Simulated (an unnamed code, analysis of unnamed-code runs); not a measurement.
# Na2WO4 (Fd-3m): Na_i (8-fold void), q = −1

Aim: the structure, spin and electronic states of Na_i (8-fold void) in Na2WO4 (Fd-3m) with charge −1. The model is a cell of 56 host atoms with 1 Na put in.

Method: plane-wave PAW DFT, PBEsol; relaxation and single points of a defect supercell at fixed charge in a uniform background, in the unnamed code.

## 1. Starting point

The cell holds 57 atoms: 17 Na, 8 W and 32 O. Its edges and angles: a = 9.109 Å, b = 9.109 Å, c = 9.109 Å, α = 90.0°, β = 90.0°, γ = 90.0°. It derives from Na2WO4 (space group Fd-3m). Nearest the centre at fractional (0.250, 0.250, 0.250): Na57 at 0.00 Å, Na1 at 1.97 Å, Na13 at 1.97 Å, Na5 at 1.97 Å, Na9 at 1.97 Å, O41 at 2.16 Å, O45 at 2.16 Å, O49 at 2.16 Å. The cell carries charge −1.

The host's dielectric constants go in as inputs: 2.87 for the electrons alone, 6.09 with the ions, from a response run on this crystal (DFPT, PBEsol) at that run's own cell.

The cell's shortest repeat is 9.1 Å.

## 2. Relaxation, PBEsol

Each atom starts 0.05 Å or so off its site in a random direction: a symmetric start keeps its symmetry, and would miss off-centre moves and Jahn–Teller distortions. Forces are taken at the zone centre alone. The cell holds 1 electron more than the neutral one, with a uniform background that keeps it neutral on the whole.

qm1.relax_smeared/input.yaml

```yaml
crystal:
  lattice:
    - [9.1091061, 0.0, 0.0]
    - [0.0, 9.1091061, 0.0]
    - [0.0, 0.0, 9.1091061]
  atoms:
    - { symbol: Na, position: [0.125, 0.375, 0.375] }
    - { symbol: Na, position: [0.125, 0.875, 0.875] }
    - { symbol: Na, position: [0.625, 0.375, 0.875] }
    - { symbol: Na, position: [0.625, 0.875, 0.375] }
    - { symbol: Na, position: [0.375, 0.125, 0.375] }
    - { symbol: Na, position: [0.375, 0.625, 0.875] }
    - { symbol: Na, position: [0.875, 0.125, 0.875] }
    - { symbol: Na, position: [0.875, 0.625, 0.375] }
    - { symbol: Na, position: [0.375, 0.375, 0.125] }
    - { symbol: Na, position: [0.375, 0.875, 0.625] }
    - { symbol: Na, position: [0.875, 0.375, 0.625] }
    - { symbol: Na, position: [0.875, 0.875, 0.125] }
    - { symbol: Na, position: [0.125, 0.125, 0.125] }
    - { symbol: Na, position: [0.125, 0.625, 0.625] }
    - { symbol: Na, position: [0.625, 0.125, 0.625] }
    - { symbol: Na, position: [0.625, 0.625, 0.125] }
    - { symbol: W, position: [0.25, 0.25, 0.75] }
    - { symbol: W, position: [0.25, 0.75, 0.25] }
    - { symbol: W, position: [0.75, 0.25, 0.25] }
    - { symbol: W, position: [0.75, 0.75, 0.75] }
    - { symbol: W, position: [0.0, 0.0, 0.5] }
    - { symbol: W, position: [0.0, 0.5, 0.0] }
    - { symbol: W, position: [0.5, 0.0, 0.0] }
    - { symbol: W, position: [0.5, 0.5, 0.5] }
    - { symbol: O, position: [0.36328797, 0.13671203, 0.63671203] }
    - { symbol: O, position: [0.36328797, 0.63671203, 0.13671203] }
    - { symbol: O, position: [0.86328797, 0.13671203, 0.13671203] }
    - { symbol: O, position: [0.86328797, 0.63671203, 0.63671203] }
    - { symbol: O, position: [0.13671203, 0.36328797, 0.63671203] }
    - { symbol: O, position: [0.13671203, 0.86328797, 0.13671203] }
    - { symbol: O, position: [0.63671203, 0.36328797, 0.13671203] }
    - { symbol: O, position: [0.63671203, 0.86328797, 0.63671203] }
    - { symbol: O, position: [0.13671203, 0.13671203, 0.86328797] }
    - { symbol: O, position: [0.13671203, 0.63671203, 0.36328797] }
    - { symbol: O, position: [0.63671203, 0.13671203, 0.36328797] }
    - { symbol: O, position: [0.63671203, 0.63671203, 0.86328797] }
    - { symbol: O, position: [0.36328797, 0.36328797, 0.86328797] }
    - { symbol: O, position: [0.36328797, 0.86328797, 0.36328797] }
    - { symbol: O, position: [0.86328797, 0.36328797, 0.36328797] }
    - { symbol: O, position: [0.86328797, 0.86328797, 0.86328797] }
    - { symbol: O, position: [0.38671203, 0.11328797, 0.11328797] }
    - { symbol: O, position: [0.38671203, 0.61328797, 0.61328797] }
    - { symbol: O, position: [0.88671203, 0.11328797, 0.61328797] }
    - { symbol: O, position: [0.88671203, 0.61328797, 0.11328797] }
    - { symbol: O, position: [0.11328797, 0.38671203, 0.11328797] }
    - { symbol: O, position: [0.11328797, 0.88671203, 0.61328797] }
    - { symbol: O, position: [0.61328797, 0.38671203, 0.61328797] }
    - { symbol: O, position: [0.61328797, 0.88671203, 0.11328797] }
    - { symbol: O, position: [0.11328797, 0.11328797, 0.38671203] }
    - { symbol: O, position: [0.11328797, 0.61328797, 0.88671203] }
    - { symbol: O, position: [0.61328797, 0.11328797, 0.88671203] }
    - { symbol: O, position: [0.61328797, 0.61328797, 0.38671203] }
    - { symbol: O, position: [0.38671203, 0.38671203, 0.38671203] }
    - { symbol: O, position: [0.38671203, 0.88671203, 0.88671203] }
    - { symbol: O, position: [0.88671203, 0.38671203, 0.88671203] }
    - { symbol: O, position: [0.88671203, 0.88671203, 0.38671203] }
  supercell: [1, 1, 1]
  defects: [{ interstitial: { symbol: Na, position: [0.25, 0.25, 0.25] } }]
total_charge: -1
basis:
  ecutwfc: 420
  xc_grid: 2
hamiltonian:
  xc: pbesol
kpoints:
  mp_grid: { grid: [1, 1, 1] }
scf:
  occupations: { method: fermi_dirac, width: 0.01 }
  max_iter: 60
output:
  forces: true
  charged_corrections: { epsilon: 2.87, static_epsilon: 6.09 }
relax:
  f_tol: 0.01
  max_steps: 80
  random_displacement: { amplitude: 0.05, seed: 763 }
checkpoint:
  write: "../qm1.relax_smeared.run"
  compress: false
  write_wavefunctions: true
  write_every: 100000
```

The run is started by

```console
$ dft run input.yaml --threads 4 --pin off --max-ram 7536MiB --backend cpu --events-out ev --progress --plain --runs-dir out
```

Numbers of over 12 decimals in the logs are rounded to 6 here.

What it wrote:

```text
[... repeated set-up lines and file paths are left out, and long positions are rounded to six places ...]
Engine: dft, aarch64-unknown-linux-gnu
Pseudopotentials: kind: paw
Pseudopotential: Na, paw, valence charge 9, recommended cutoff 420 eV (normal), Na.paw
Pseudopotential: W, paw, valence charge 14, recommended cutoff 420 eV (normal), W.paw
Pseudopotential: O, paw, valence charge 6, recommended cutoff 420 eV (normal), O.paw
Functional definition: PBEsol
  exchange = pbesol_x
  correlation = pbesol_c
Crystal: 57 atoms, lattice volume = 755.835 Å³
Basis set: ecut = 420 eV, 14771 PW (Γ), exchange–correlation on 128×128×128 points (8 copies of the dense FFT grid, shifted against one another)
Bands: 286, of which v1, the nominal top of the filled ones, is band 229 counted from 1 (228 counted from 0)
Symmetry: 1 space group operations
k-points: 1
Non-local potential: Na, projectors of the file, l = 0: 3, l = 1: 2, l = 2: 1
Non-local potential: W, projectors of the file, l = 0: 3, l = 1: 2, l = 2: 2, l = 3: 1
Non-local potential: O, projectors of the file, l = 0: 2, l = 1: 2, l = 2: 1
PAW form: soft (Blöchl's): semilocal exchange-correlation on the pseudo side does not see the compensation charge
PAW frozen core: Na, regenerated for the run's functional, and the local potential with it (the file was generated under x = pbe(κ = 0.804, μ = 0.219515), c = pbe(β = 0.066725))
PAW frozen core: W, regenerated for the run's functional, and the local potential with it (the file was generated under x = pbe(κ = 0.804, μ = 0.219515), c = pbe(β = 0.066725))
PAW frozen core: O, regenerated for the run's functional, and the local potential with it (the file was generated under x = pbe(κ = 0.804, μ = 0.219515), c = pbe(β = 0.066725))
PAW one-centre angular grid: Na, 110 points (default); XC on 64 Gauss nodes
PAW one-centre angular grid: W, 590 points (default); XC on 64 Gauss nodes
PAW one-centre angular grid: O, 110 points (default); XC on 64 Gauss nodes
Initial density: superposition of atomic densities (neutral atoms scaled as one to the charged cell's electrons: chi_scale 0, normalization atom), corrected by the library's trained network
Initial wavefunctions: pseudopotential atomic-orbital guess
Functional: x = pbesol(κ = 0.804, μ = 0.123457), c = pbesol(β = 0.046)
SCF iter   1: F=—  HF=-130155.926479 eV  |F-HF|=—  |Δ(HF+E_count)|=         —  Δρ=9.77e-1  dr2=4.36e4  ethr=1.77e-3  ⟨swp⟩=29.0  Hψ=4282  notcnv=0  defer=41
preconditioner: auto → LDOS  [insulator: Δε(μ)=0.064 eV  Ē_g=16.819 eV  σ=0.010 eV  W_gap=0.92  n_scr=202 (ndim 8)  ℏωp=24.1 eV  f_vac=0.165  D(μ)=15.07/eV (n_scr^D=80)  ε∞_Penn≈3.1  β→1.0]
SCF iter   2: F=—  HF=-144675.499719 eV  |F-HF|=—  |Δ(HF+E_count)|=    1.45e4  Δρ=1.79e0  dr2=8.33e4  ethr=1.77e-3  ⟨swp⟩=38.0  Hψ=8144  notcnv=0  defer=56
SCF iter   3: F=—  HF=-132710.599701 eV  |F-HF|=—  |Δ(HF+E_count)|=    1.20e4  Δρ=1.22e0  dr2=3.57e4  ethr=1.77e-3  ⟨swp⟩=30.0  Hψ=6251  notcnv=0  defer=56
SCF iter   4: F=—  HF=-127350.002910 eV  |F-HF|=—  |Δ(HF+E_count)|=    5.36e3  Δρ=7.61e-1  dr2=1.45e4  ethr=1.77e-3  ⟨swp⟩=31.0  Hψ=6952  notcnv=0  defer=54
SCF iter   5: F=—  HF=-125549.853050 eV  |F-HF|=—  |Δ(HF+E_count)|=    1.80e3  Δρ=4.05e-1  dr2=1.69e3  ethr=1.77e-3  ⟨swp⟩=24.0  Hψ=4686  notcnv=0  defer=51
SCF iter   6: F=—  HF=-125314.340732 eV  |F-HF|=—  |Δ(HF+E_count)|=    2.36e2  Δρ=2.73e-1  dr2=5.70e2  ethr=1.77e-3  ⟨swp⟩=12.0  Hψ=1915  notcnv=0  defer=53
SCF iter   7: F=—  HF=-125227.062220 eV  |F-HF|=—  |Δ(HF+E_count)|=    8.73e1  Δρ=1.93e-1  dr2=8.10e2  ethr=1.77e-3  ⟨swp⟩=14.0  Hψ=1509  notcnv=0  defer=56
SCF iter   8: F=—  HF=-125141.261487 eV  |F-HF|=—  |Δ(HF+E_count)|=    8.58e1  Δρ=1.05e-1  dr2=1.49e2  ethr=1.77e-3  ⟨swp⟩=13.0  Hψ=1424  notcnv=0  defer=51
SCF iter   9: F=—  HF=-125119.904026 eV  |F-HF|=—  |Δ(HF+E_count)|=    2.14e1  Δρ=6.19e-2  dr2=3.67e1  ethr=1.77e-3  ⟨swp⟩=10.0  Hψ=695  notcnv=0  defer=54
SCF iter  10: F=—  HF=-125116.943472 eV  |F-HF|=—  |Δ(HF+E_count)|=    2.96e0  Δρ=4.94e-2  dr2=3.65e1  ethr=1.77e-3  ⟨swp⟩=11.0  Hψ=981  notcnv=0  defer=52
SCF iter  11: F=—  HF=-125114.664683 eV  |F-HF|=—  |Δ(HF+E_count)|=    2.28e0  Δρ=3.69e-2  dr2=2.24e1  ethr=1.77e-3  ⟨swp⟩=17.0  Hψ=969  notcnv=0  defer=51
SCF iter  12: F=—  HF=-125113.085359 eV  |F-HF|=—  |Δ(HF+E_count)|=    1.58e0  Δρ=2.68e-2  dr2=1.40e1  ethr=1.77e-3  ⟨swp⟩=8.0  Hψ=441  notcnv=0  defer=51
SCF iter  13: F=—  HF=-125113.102656 eV  |F-HF|=—  |Δ(HF+E_count)|=   1.73e-2  Δρ=1.71e-2  dr2=2.88e0  ethr=1.77e-3  ⟨swp⟩=5.0  Hψ=694  notcnv=0  defer=54
SCF iter  14: F=—  HF=-125112.778146 eV  |F-HF|=—  |Δ(HF+E_count)|=   3.25e-1  Δρ=1.10e-2  dr2=1.13e0  ethr=6.30e-4  ⟨swp⟩=13.0  Hψ=871  notcnv=0  defer=47
SCF iter  15: F=—  HF=-125112.765685 eV  |F-HF|=—  |Δ(HF+E_count)|=   1.25e-2  Δρ=6.25e-3  dr2=5.20e-1  ethr=2.47e-4  ⟨swp⟩=5.0  Hψ=479  notcnv=0  defer=50
SCF iter  16: F=—  HF=-125112.698911 eV  |F-HF|=—  |Δ(HF+E_count)|=   6.68e-2  Δρ=3.50e-3  dr2=1.67e-1  ethr=1.13e-4  ⟨swp⟩=5.0  Hψ=397  notcnv=0  defer=54
SCF iter  17: F=—  HF=-125112.670242 eV  |F-HF|=—  |Δ(HF+E_count)|=   2.87e-2  Δρ=2.27e-3  dr2=5.44e-2  ethr=3.64e-5  ⟨swp⟩=10.0  Hψ=560  notcnv=0  defer=55
SCF iter  18: F=—  HF=-125112.661682 eV  |F-HF|=—  |Δ(HF+E_count)|=   8.56e-3  Δρ=1.21e-3  dr2=1.19e-2  ethr=1.19e-5  ⟨swp⟩=10.0  Hψ=560  notcnv=0  defer=50
SCF iter  19: F=—  HF=-125112.659902 eV  |F-HF|=—  |Δ(HF+E_count)|=   1.78e-3  Δρ=5.23e-4  dr2=2.54e-3  ethr=2.59e-6  ⟨swp⟩=9.0  Hψ=646  notcnv=0  defer=46
SCF iter  20: F=—  HF=-125112.659588 eV  |F-HF|=—  |Δ(HF+E_count)|=   3.13e-4  Δρ=2.50e-4  dr2=6.76e-4  ethr=5.55e-7  ⟨swp⟩=7.0  Hψ=462  notcnv=0  defer=44
SCF iter  21: F=—  HF=-125112.666161 eV  |F-HF|=—  |Δ(HF+E_count)|=   6.57e-3  Δρ=1.26e-4  dr2=1.12e-4  ethr=1.48e-7  ⟨swp⟩=8.0  Hψ=803  notcnv=0  defer=44
SCF iter  22: F=—  HF=-125112.666162 eV  |F-HF|=—  |Δ(HF+E_count)|=   1.45e-6  Δρ=5.34e-5  dr2=1.33e-5  ethr=2.44e-8  ⟨swp⟩=7.0  Hψ=723  notcnv=0  defer=44
SCF iter  23: F=—  HF=-125112.666165 eV  |F-HF|=—  |Δ(HF+E_count)|=   2.35e-6  Δρ=2.59e-5  dr2=3.69e-6  ethr=2.91e-9  ⟨swp⟩=8.0  Hψ=705  notcnv=0  defer=44
SCF iter  24: F=-125112.666165 eV  HF=-125112.666166 eV  |F-HF|=6.65e-7  |Δ(HF+E_count)|=   7.10e-7  Δρ=1.38e-5  dr2=1.27e-6  ethr=5.46e-10  ⟨swp⟩=10.0  Hψ=922  notcnv=0
SCF 1 converged in 24 iterations: F = -125112.666165 eV  dr2 = 1.27e-6
  greatest PAW one-centre occupation: 1.001 electrons in one spin orbital (limit 2), on the Na atom at site 4 (counted from 0), in its partial waves of l = 1
[...]
relax step  21: F+E_penalty+E_count = -125116.89036287 eV  Δ(F+E_penalty+E_count) = -1.464e-1 eV  max|allowed force component| = 3.551e-1 eV/Å  Δτ_max = 0.1944 Å  (6 SCF iters, dr2 threshold 1.00e-4 eV, accepted)
relax step  22: F+E_penalty+E_count = -125117.03087661 eV  Δ(F+E_penalty+E_count) = -1.405e-1 eV  max|allowed force component| = 2.892e-1 eV/Å  Δτ_max = 0.1901 Å  (6 SCF iters, dr2 threshold 1.00e-4 eV, accepted)
relax step  23: F+E_penalty+E_count = -125117.16592500 eV  Δ(F+E_penalty+E_count) = -1.350e-1 eV  max|allowed force component| = 1.901e-1 eV/Å  Δτ_max = 0.1907 Å  (6 SCF iters, dr2 threshold 5.55e-5 eV, accepted)
relax step  24: F+E_penalty+E_count = -125117.27981287 eV  Δ(F+E_penalty+E_count) = -1.139e-1 eV  max|allowed force component| = 2.108e-1 eV/Å  Δτ_max = 0.2000 Å  (8 SCF iters, dr2 threshold 1.56e-5 eV, accepted)
relax step  25: F+E_penalty+E_count = -125117.35099677 eV  Δ(F+E_penalty+E_count) = -7.118e-2 eV  max|allowed force component| = 1.499e-1 eV/Å  Δτ_max = 0.1938 Å  (7 SCF iters, dr2 threshold 1.92e-5 eV, accepted)
relax step  26: F+E_penalty+E_count = -125117.33759002 eV  Δ(F+E_penalty+E_count) = +1.341e-2 eV  max|allowed force component| = 4.223e-1 eV/Å  Δτ_max = 0.2000 Å  (8 SCF iters, dr2 threshold 1.14e-5 eV, rejected (line search))
relax step  27: F+E_penalty+E_count = -125117.37451098 eV  Δ(F+E_penalty+E_count) = -2.351e-2 eV  max|allowed force component| = 8.710e-2 eV/Å  Δτ_max = 0.0983 Å  (10 SCF iters, accepted)
relax step  28: F+E_penalty+E_count = -125117.38371469 eV  Δ(F+E_penalty+E_count) = -9.204e-3 eV  max|allowed force component| = 6.351e-2 eV/Å  Δτ_max = 0.1000 Å  (8 SCF iters, dr2 threshold 2.56e-6 eV, accepted)
relax step  29: F+E_penalty+E_count = -125117.38591376 eV  Δ(F+E_penalty+E_count) = -2.199e-3 eV  max|allowed force component| = 3.317e-2 eV/Å  Δτ_max = 0.0236 Å  (7 SCF iters, dr2 threshold 1.36e-6 eV, accepted)
relax step  30: F+E_penalty+E_count = -125117.38659395 eV  Δ(F+E_penalty+E_count) = -6.802e-4 eV  max|allowed force component| = 1.688e-2 eV/Å  Δτ_max = 0.0105 Å  (8 SCF iters, dr2 threshold 3.00e-7 eV, accepted)
relax step  31: F+E_penalty+E_count = -125117.38561512 eV  Δ(F+E_penalty+E_count) = +9.788e-4 eV  max|allowed force component| = 6.375e-2 eV/Å  Δτ_max = 0.0240 Å  (9 SCF iters, rejected (line search))
SCF iter   1: F=—  HF=-125117.387944 eV  |F-HF|=—  |Δ(HF+E_count)|=         —  Δρ=9.81e-4  dr2=7.81e-3  ethr=1.60e-5  ⟨swp⟩=5.0  Hψ=634  notcnv=0  defer=37
SCF iter   2: F=—  HF=-125117.386688 eV  |F-HF|=—  |Δ(HF+E_count)|=   1.26e-3  Δρ=5.80e-4  dr2=2.04e-3  ethr=1.70e-6  ⟨swp⟩=2.0  Hψ=385  notcnv=0  defer=47
SCF iter   3: F=—  HF=-125117.386330 eV  |F-HF|=—  |Δ(HF+E_count)|=   3.58e-4  Δρ=3.05e-4  dr2=7.88e-4  ethr=4.44e-7  ⟨swp⟩=2.0  Hψ=417  notcnv=0  defer=47
SCF iter   4: F=—  HF=-125117.386145 eV  |F-HF|=—  |Δ(HF+E_count)|=   1.85e-4  Δρ=7.73e-5  dr2=4.91e-5  ethr=1.72e-7  ⟨swp⟩=2.0  Hψ=414  notcnv=0  defer=47
SCF iter   5: F=—  HF=-125117.386927 eV  |F-HF|=—  |Δ(HF+E_count)|=   7.82e-4  Δρ=3.73e-5  dr2=7.69e-6  ethr=1.07e-8  ⟨swp⟩=2.0  Hψ=453  notcnv=0  defer=47
SCF iter   6: F=—  HF=-125117.386930 eV  |F-HF|=—  |Δ(HF+E_count)|=   2.96e-6  Δρ=1.82e-5  dr2=2.53e-6  ethr=1.68e-9  ⟨swp⟩=2.0  Hψ=417  notcnv=0  defer=47
SCF iter   7: F=—  HF=-125117.386930 eV  |F-HF|=—  |Δ(HF+E_count)|=   2.18e-8  Δρ=6.26e-6  dr2=3.40e-7  ethr=5.53e-10  ⟨swp⟩=2.0  Hψ=357  notcnv=0  defer=47
SCF iter   8: F=-125117.386930 eV  HF=-125117.386930 eV  |F-HF|=2.59e-8  |Δ(HF+E_count)|=   1.14e-8  Δρ=2.40e-6  dr2=4.05e-8  ethr=2.18e-11  ⟨swp⟩=4.0  Hψ=807  notcnv=0
SCF 32 converged in 8 iterations: F = -125117.386930 eV  dr2 = 4.05e-8
relax step  32: F+E_penalty+E_count = -125117.38693007 eV  Δ(F+E_penalty+E_count) = -3.361e-4 eV  max|allowed force component| = 7.429e-3 eV/Å  Δτ_max = 0.0085 Å  (8 SCF iters, accepted)
NSCF: frozen V_eff on 1 k-points
the band table was solved once a step of the walk had ended and its energy, with any forces and stress, was formed, with the checks that follow a solve (1035 applications of the Hamiltonian). They found nothing against the state; [...]
SCF converged after 8 iterations
Free energy (F): -125117.386930 eV
Harris-Foulkes:  -125117.386930 eV  (|F-HF|=2.59e-8)
Internal energy: -125117.386930 eV  (E = F + TS)
E sigma→0 (E₀):  -125117.386930 eV
Fermi energy:    9.023357 eV
--- Per-component energies (eV) ---
  E_band       = -5870.675017
  E_kinetic    = 11237.147522
  E_local      = -41159.253881  (includes V_loc(G=0)·N_el)
  E_nonlocal   = 3541.199472
  E_hartree    = 14527.950968
  E_xc         = -5101.897370
  E_vxc        = -5737.206641  (∫ρ·V_xc dr)
  E_paw        = -76665.203214  (= ΣΔE_a)
  E_vpaw       = -2808.541822  (= ΣTr[D̂ρ^β])
  E_aug_tail   = 0.077683  (compensation charges beyond the density's cutoff)
  E_ewald      = -31501.241455
  E_core_change = 3.833345  (= ΣΔE_core)
  E_smearing   = -0.000000  (= −TS)
  E_closure    = -0.000000  (closes the sum)
  E_deformation_potential = -14.543803  (in the stress; not in F)
  Σ components = -125117.386930   (vs F -125117.386930, Δ=0.00e0)
--- Forces (eV/Å), atoms counted from 1 ---
  atom   1  Na    -0.00104916     0.00014478     0.00053987
  atom   2  Na    -0.00075113    -0.00070622     0.00257521
  [... 2 atoms left out ...]
  atom   5  Na     0.00145757    -0.00197974     0.00169685
  [... 3 atoms left out ...]
  atom   9  Na     0.00047687     0.00077485    -0.00122492
  [... 3 atoms left out ...]
  atom  13  Na     0.00183297    -0.00441679    -0.00058962
  [... 11 atoms left out ...]
  atom  25  O      0.00147614     0.00140156    -0.00050717
  [... 15 atoms left out ...]
  atom  41  O      0.00084882     0.00057554     0.00192200
  [... 3 atoms left out ...]
  atom  45  O     -0.00049388    -0.00341756    -0.00090709
  [... 3 atoms left out ...]
  atom  49  O      0.00243323     0.00025112    -0.00243801
  [... 3 atoms left out ...]
  atom  53  O     -0.00146428     0.00229477    -0.00046975
  [... 3 atoms left out ...]
  atom  57  Na    -0.00411486    -0.00160908     0.00092207
  max |Σ_I F_I| component: 7.63e-5 eV/Å
--- Charged-cell corrections in eV (Makov–Payne, q = -1.000 e, ε = 6.090) ---
  F (periodic)     = -125117.386930  (uncorrected; the corrections below are reported, never added to it)
  E_corr1          = +0.368242  (monopole, q²α_M/2εL)
  F Makov-Payne    = -125117.018688  (F + E_corr1; no measured alignment; for a localised charge, not one spread in a band: unchecked)
  no potential alignment in this run, which stands beside a crystal: run the host's input off dft write-host-input, and read the two finished runs by dft place-levels (neither reads a slab, a wire or a sheet, whose cell leaves a vacuum)
--- Band table (eV) ---
  k-point 0: bands = ["-68.5457", "-68.5228", "-68.4773", "-68.4671", [... 278 left out ...] "14.5798", "14.6092", "14.6638", "14.7204"]
--- Relaxed structure (32 steps of the walk, 30 accepted, 0 SCFs on fresh bases) ---
  F+E_penalty+E_count = -125117.38693007 eV   max|allowed force component| = 7.429e-3 eV/Å
  atoms:
    - { symbol: Na, position: [0.138327, 0.388264, 0.385886] }
    - { symbol: Na, position: [0.123851, 0.873667, 0.866425] }
    [... 2 atoms left out ...]
    - { symbol: Na, position: [0.380103, 0.115845, 0.377355] }
    [... 3 atoms left out ...]
    - { symbol: Na, position: [0.388139, 0.388235, 0.137045] }
    [... 3 atoms left out ...]
    - { symbol: Na, position: [0.156517, -0.002776, 0.169204] }
    [... 11 atoms left out ...]
    - { symbol: O, position: [0.364723, 0.135292, 0.637677] }
    [... 15 atoms left out ...]
    - { symbol: O, position: [0.370537, 0.118376, 0.113433] }
    [... 3 atoms left out ...]
    - { symbol: O, position: [0.141824, 0.456417, 0.141334] }
    [... 3 atoms left out ...]
    - { symbol: O, position: [0.115016, 0.119348, 0.381059] }
    [... 3 atoms left out ...]
    - { symbol: O, position: [0.397465, 0.372416, 0.394886] }
    [... 3 atoms left out ...]
    - { symbol: Na, position: [0.075780, 0.247326, 0.063911] }
```

Elapsed: 2.3 min, on 4 threads of Arm Neoverse V2, shared host; peak memory 1 GiB; 8.5 min of CPU time.

Step by step (22 of 32):

| step | energy less that of the first step (eV) | largest force component (eV/Å) |
| --- | --- | --- |
| 1 | 0.0000 | 5.7429 |
| 2 | -2.3330 | 1.2373 |
| 4 | -3.4064 | 0.2186 |
| 5 | -3.4859 | 0.0651 |
| 7 | -3.5267 | 0.1737 |
| 8 | -3.5388 | 0.3185 |
| 10 | -3.6187 | 0.2109 |
| 11 | -3.6333 | 0.1824 |
| 13 | -3.6446 | 0.0855 |
| 14 | -3.6484 | 0.0722 |
| 16 | -3.6973 | 0.3274 |
| 17 | -3.7455 | 0.3936 |
| 19 | -3.9350 | 0.3773 |
| 20 | -4.0778 | 0.3923 |
| 22 | -4.3647 | 0.2892 |
| 23 | -4.4998 | 0.1901 |
| 25 | -4.6848 | 0.1499 |
| 26 | -4.6714 | 0.4223 |
| 28 | -4.7176 | 0.0635 |
| 29 | -4.7197 | 0.0332 |
| 31 | -4.7195 | 0.0637 |
| 32 | -4.7208 | 0.0074 |

Relaxation steps 26, 31 were tried and not accepted.

The atoms that moved most (Å, from the sites as typed, ahead of the random displacement, the mean shift of all atoms taken out):

```
atom      dx      dy      dz  length
Na57  -1.588  -0.025  -1.691   2.320
Na13   0.287  -1.165   0.406   1.266
 O30  -0.234  -0.907  -0.227   0.963
 O45   0.259   0.634   0.259   0.733
 W22   0.191   0.527   0.195   0.593
 O55   0.354   0.194   0.351   0.535
 W18   0.113  -0.275   0.108   0.316
 O26   0.239   0.072  -0.092   0.266
```

The largest force component ends at 0.0074 eV/Å, within the tolerance of 0.01 eV/Å. The energy fell by 4.72 eV, counted from the randomly displaced start.

Neighbours of Na57 at the end:

```
atom  distance (Å)
 O45         2.118
 O33         2.182
 O27         2.211
 O55         2.371
Na13         2.579
 Na7         2.853
 W22         2.899
 O41         2.965
```

(Part 1 of 2 ends here.)

[Logs are printed without paths, hosts, clocks, repeated set-up lines and the standing remarks that a program may print on its own settings, such as how far it seeks lower states.]

[Hosts, paths, dates, database ids (printed as entryN), source tags and the programs' standing remarks are cut or masked in the printed files.]

[A defect's name tells the site on which it was built; relaxed atoms can leave that site.]

[For some hosts the program warned that the k-mesh of the response run may be too coarse for force constants and the static dielectric constant; such warnings are not shown here.]
